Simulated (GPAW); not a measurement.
**Quasiparticle gap of CsI (Fm-3m) in GPAW**

How does a plane-wave GW calculation on CsI (Fm-3m) run from the first input to the gap?

Main program and level: GPAW 26.7.0; LDA and many-body steps on it, plane waves.

Report form: the programs' logs are mostly left out.

### Step 1. Starting point

The structure is cubic, space group Fm-3m (No. 225). The conventional cell has a = 7.810 Å, b = 7.810 Å, c = 7.810 Å, α = 90.00°, β = 90.00°, γ = 90.00°. Cs has 6 I at 3.91 Å nearest. I has 6 Cs at 3.91 Å nearest. Farther neighbours and most contacts between anions are not listed.

The cell and positions are those that the Materials Project relaxed with its own functionals (PBE, PBE+U or r2SCAN), kept fixed. This is not the form that CsI usually takes at ambient conditions. Spin-orbit coupling is left out unless a step names it.

### Step 2. Ground state

This step: GPAW 26.7.0; DFT, LDA, plane waves, PAW.

The ground-state density comes first.

run.py reads:

```python
import json
import numpy as np
from gpaw.mpi import world
from ase import Atoms
from gpaw import GPAW, PW, FermiDirac

atoms = Atoms(['Cs', 'I'],
    cell=[[0.0000000000, 3.9050812520, 3.9050812520],
      [3.9050812520, 0.0000000000, 3.9050812520],
      [3.9050812520, 3.9050812520, 0.0000000000]],
    scaled_positions=[[0.0000000000, 0.0000000000, 0.0000000000],
      [0.5000000000, 0.5000000000, 0.5000000000]],
    pbc=(True, True, True))
calc = GPAW(mode=PW(450),
    xc='LDA',
    kpts={'size': (6, 6, 6), 'gamma': True},
    occupations=FermiDirac(0.001),
    nbands=-7,
    convergence={'density': 1e-6, 'bands': -3},
    maxiter=100,
    txt='gs.txt')
atoms.calc = calc
res = {'energy': atoms.get_potential_energy()}
kpts = calc.get_ibz_k_points()
res['kpts'] = kpts
res['eigenvalues'] = [calc.get_eigenvalues(kpt=k) for k in range(len(kpts))]
res['n_electrons'] = calc.get_number_of_electrons()
calc.write('gs.gpw')

if world.rank == 0:
    with open('result.json', 'w') as f:
        json.dump(res, f, default=lambda x: x.tolist())
```

Run with:

```console
mpirun -n 4 gpaw python run.py
```

The job ended after 5.4 s (4 MPI ranks of Arm Neoverse V2, shared host; peak memory 0.66 GiB; 21 s of CPU time).

This step gave:

| Property | Result |
| --- | --- |
| total energy | -6.024 eV |
| gap | 3.542 eV |
| k of the valence top | 0, 0, 0 |
| k of the conduction bottom | 0, 0, 0 |
| least direct gap | 3.542 eV |

The gap is direct, at Γ.

### Step 3. Empty states on the mesh, 4×4×4 mesh, 151 bands

The sums over transitions need many empty states on a uniform mesh; this step solves for them.

run.py reads:

```python
import json
import numpy as np
from gpaw.mpi import world
from gpaw import GPAW

calc = GPAW('gs.gpw').fixed_density(kpts={'size': (4, 4, 4), 'gamma': True},
    nbands=176,
    convergence={'bands': 151},
    txt='nscf.txt')
calc.write('full.gpw', mode='all')
res = {}
kpts = calc.get_ibz_k_points()
res['kpts'] = kpts
res['eigenvalues'] = [calc.get_eigenvalues(kpt=k) for k in range(len(kpts))]
res['n_electrons'] = calc.get_number_of_electrons()

if world.rank == 0:
    with open('result.json', 'w') as f:
        json.dump(res, f, default=lambda x: x.tolist())
```

Run with:

```console
mpirun -n 4 gpaw python run.py
```

It took 28 s on 4 MPI ranks; peak memory 0.84 GiB; 1.9 min of CPU time.

Numbers from this step:

- gap: 3.542 eV
- k of the valence top: 0, 0, 0
- k of the conduction bottom: 0, 0, 0
- least direct gap: 3.542 eV
- k points computed: 8
- lowest point of the top converged band, above the valence top: 61.3861 eV

On this mesh the gap is 3.542 eV.

### Step 4. Screening and self-energy, 4×4×4 mesh, 141 bands, screening to 65 eV

Now the one-shot GW correction: screening in the RPA, then the self-energy of the levels asked for.

This step: G0W0 on LDA, plane waves, PAW.

run.py reads:

```python
import json
import numpy as np
from gpaw.mpi import world
from gpaw.response.g0w0 import G0W0

gw = G0W0('full.gpw',
    filename='gw',
    kpts=[0],
    bands=(6, 10),
    ecut=65,
    nbands=141,
    integrate_gamma='WS',
    ppa=True)
gw.calculate()
res = {mode: {k: v for k, v in r.items() if k != 'sigma_eskwn'}
       for mode, r in gw.all_results.items()}

if world.rank == 0:
    with open('result.json', 'w') as f:
        json.dump(res, f, default=lambda x: x.tolist())
```

Run with:

```console
mpirun -n 4 gpaw python run.py
```

It took 32 s on 4 MPI ranks; peak memory 1.3 GiB.

Numbers from this step:

| Quantity | Value |
| --- | --- |
| G0W0 gap on the points computed | 5.644 eV |
| least direct G0W0 gap on the computed points | 5.644 eV |
| Z at the valence top | 0.8177 |
| Z at the conduction bottom | 0.8633 |
| starting gap on the mesh | 3.542 eV |
| k of the valence top | 0, 0, 0 |
| k of the conduction bottom | 0, 0, 0 |

The gap on the mesh goes from 3.54 eV to 5.64 eV, a correction of +2.10 eV.

Limits: finite bands, cutoff and mesh; no spin-orbit coupling. v1 is the top filled band, c1 the lowest empty one. The levels before and after the correction (eV, zero at the valence-band top of each column):

|  | conduction bottom | valence top |
| --- | --- | --- |
| Kohn-Sham | 3.54 | 0.00 |
| G0W0 | 5.64 | 0.00 |

|  | level | energy (eV) |
| --- | --- | --- |
| Kohn-Sham | Γ v2-v1 | 0.000 |
| Kohn-Sham | Γ c1 | 3.542 |
| Kohn-Sham | Γ c2 | 5.488 |
| G0W0 | Γ v2-v1 | 0.000 |
| G0W0 | Γ c1 | 5.644 |
| G0W0 | Γ c2 | 7.749 |

### Step 5. Where the time went

Times are wall times on 4 MPI ranks of Arm Neoverse V2, shared host, good to a factor of about two.

| step | time | share | memory (GiB) |
| --- | --- | --- | --- |
| ground state | 5.4 s | 8 % | 0.66 |
| empty states on the mesh | 28 s | 43 % | 0.84 |
| screening and self-energy | 32 s | 49 % | 1.3 |

### Step 6. Summary of results

```yaml
lda_gap: 3.54 eV, direct
g0w0_gap_on_the_mesh: 5.64 eV
gw_settings: 4×4×4 mesh, 141 bands, screening to 65 eV, Godby-Needs plasmon pole
known_limits: not at the basis limit; no spin-orbit coupling
```

**Reading.** G0W0 moves the gap on the mesh from 3.54 eV to 5.64 eV (+2.10 eV), with Z of 0.82 and 0.86 at the edges. Only 1 of the mesh's irreducible points was corrected, so a valley elsewhere could overtake. Bands and cutoff are finite, so the gap is not at the basis limit. The miss can reach some tenths of an eV and take either sign; the mesh is an error of its own. These stock PAW sets were not made for GW; the filled d or f shell of I lies in the frozen core, which bears on start and correction. In the G0W0 run levels were corrected at 1 k point alone, so a gap called «on the mesh» is the least over those, and an edge elsewhere would be missed. The many-body steps are scalar-relativistic: spin-orbit coupling is not in them.

[Paths, hosts, dates, memory and timing lines, banners, echoed tables and standing remarks are left out of the program output.]

[Logs are printed without paths, hosts, clocks, repeated set-up lines and the standing remarks that a program may print on its own settings, such as how far it seeks lower states.]

[Runs of the session that timed out or met a known fault of the program may be left out.]

[Hosts, paths, dates, database ids (printed as entryN), source tags and the programs' standing remarks are cut or masked in the printed files.]
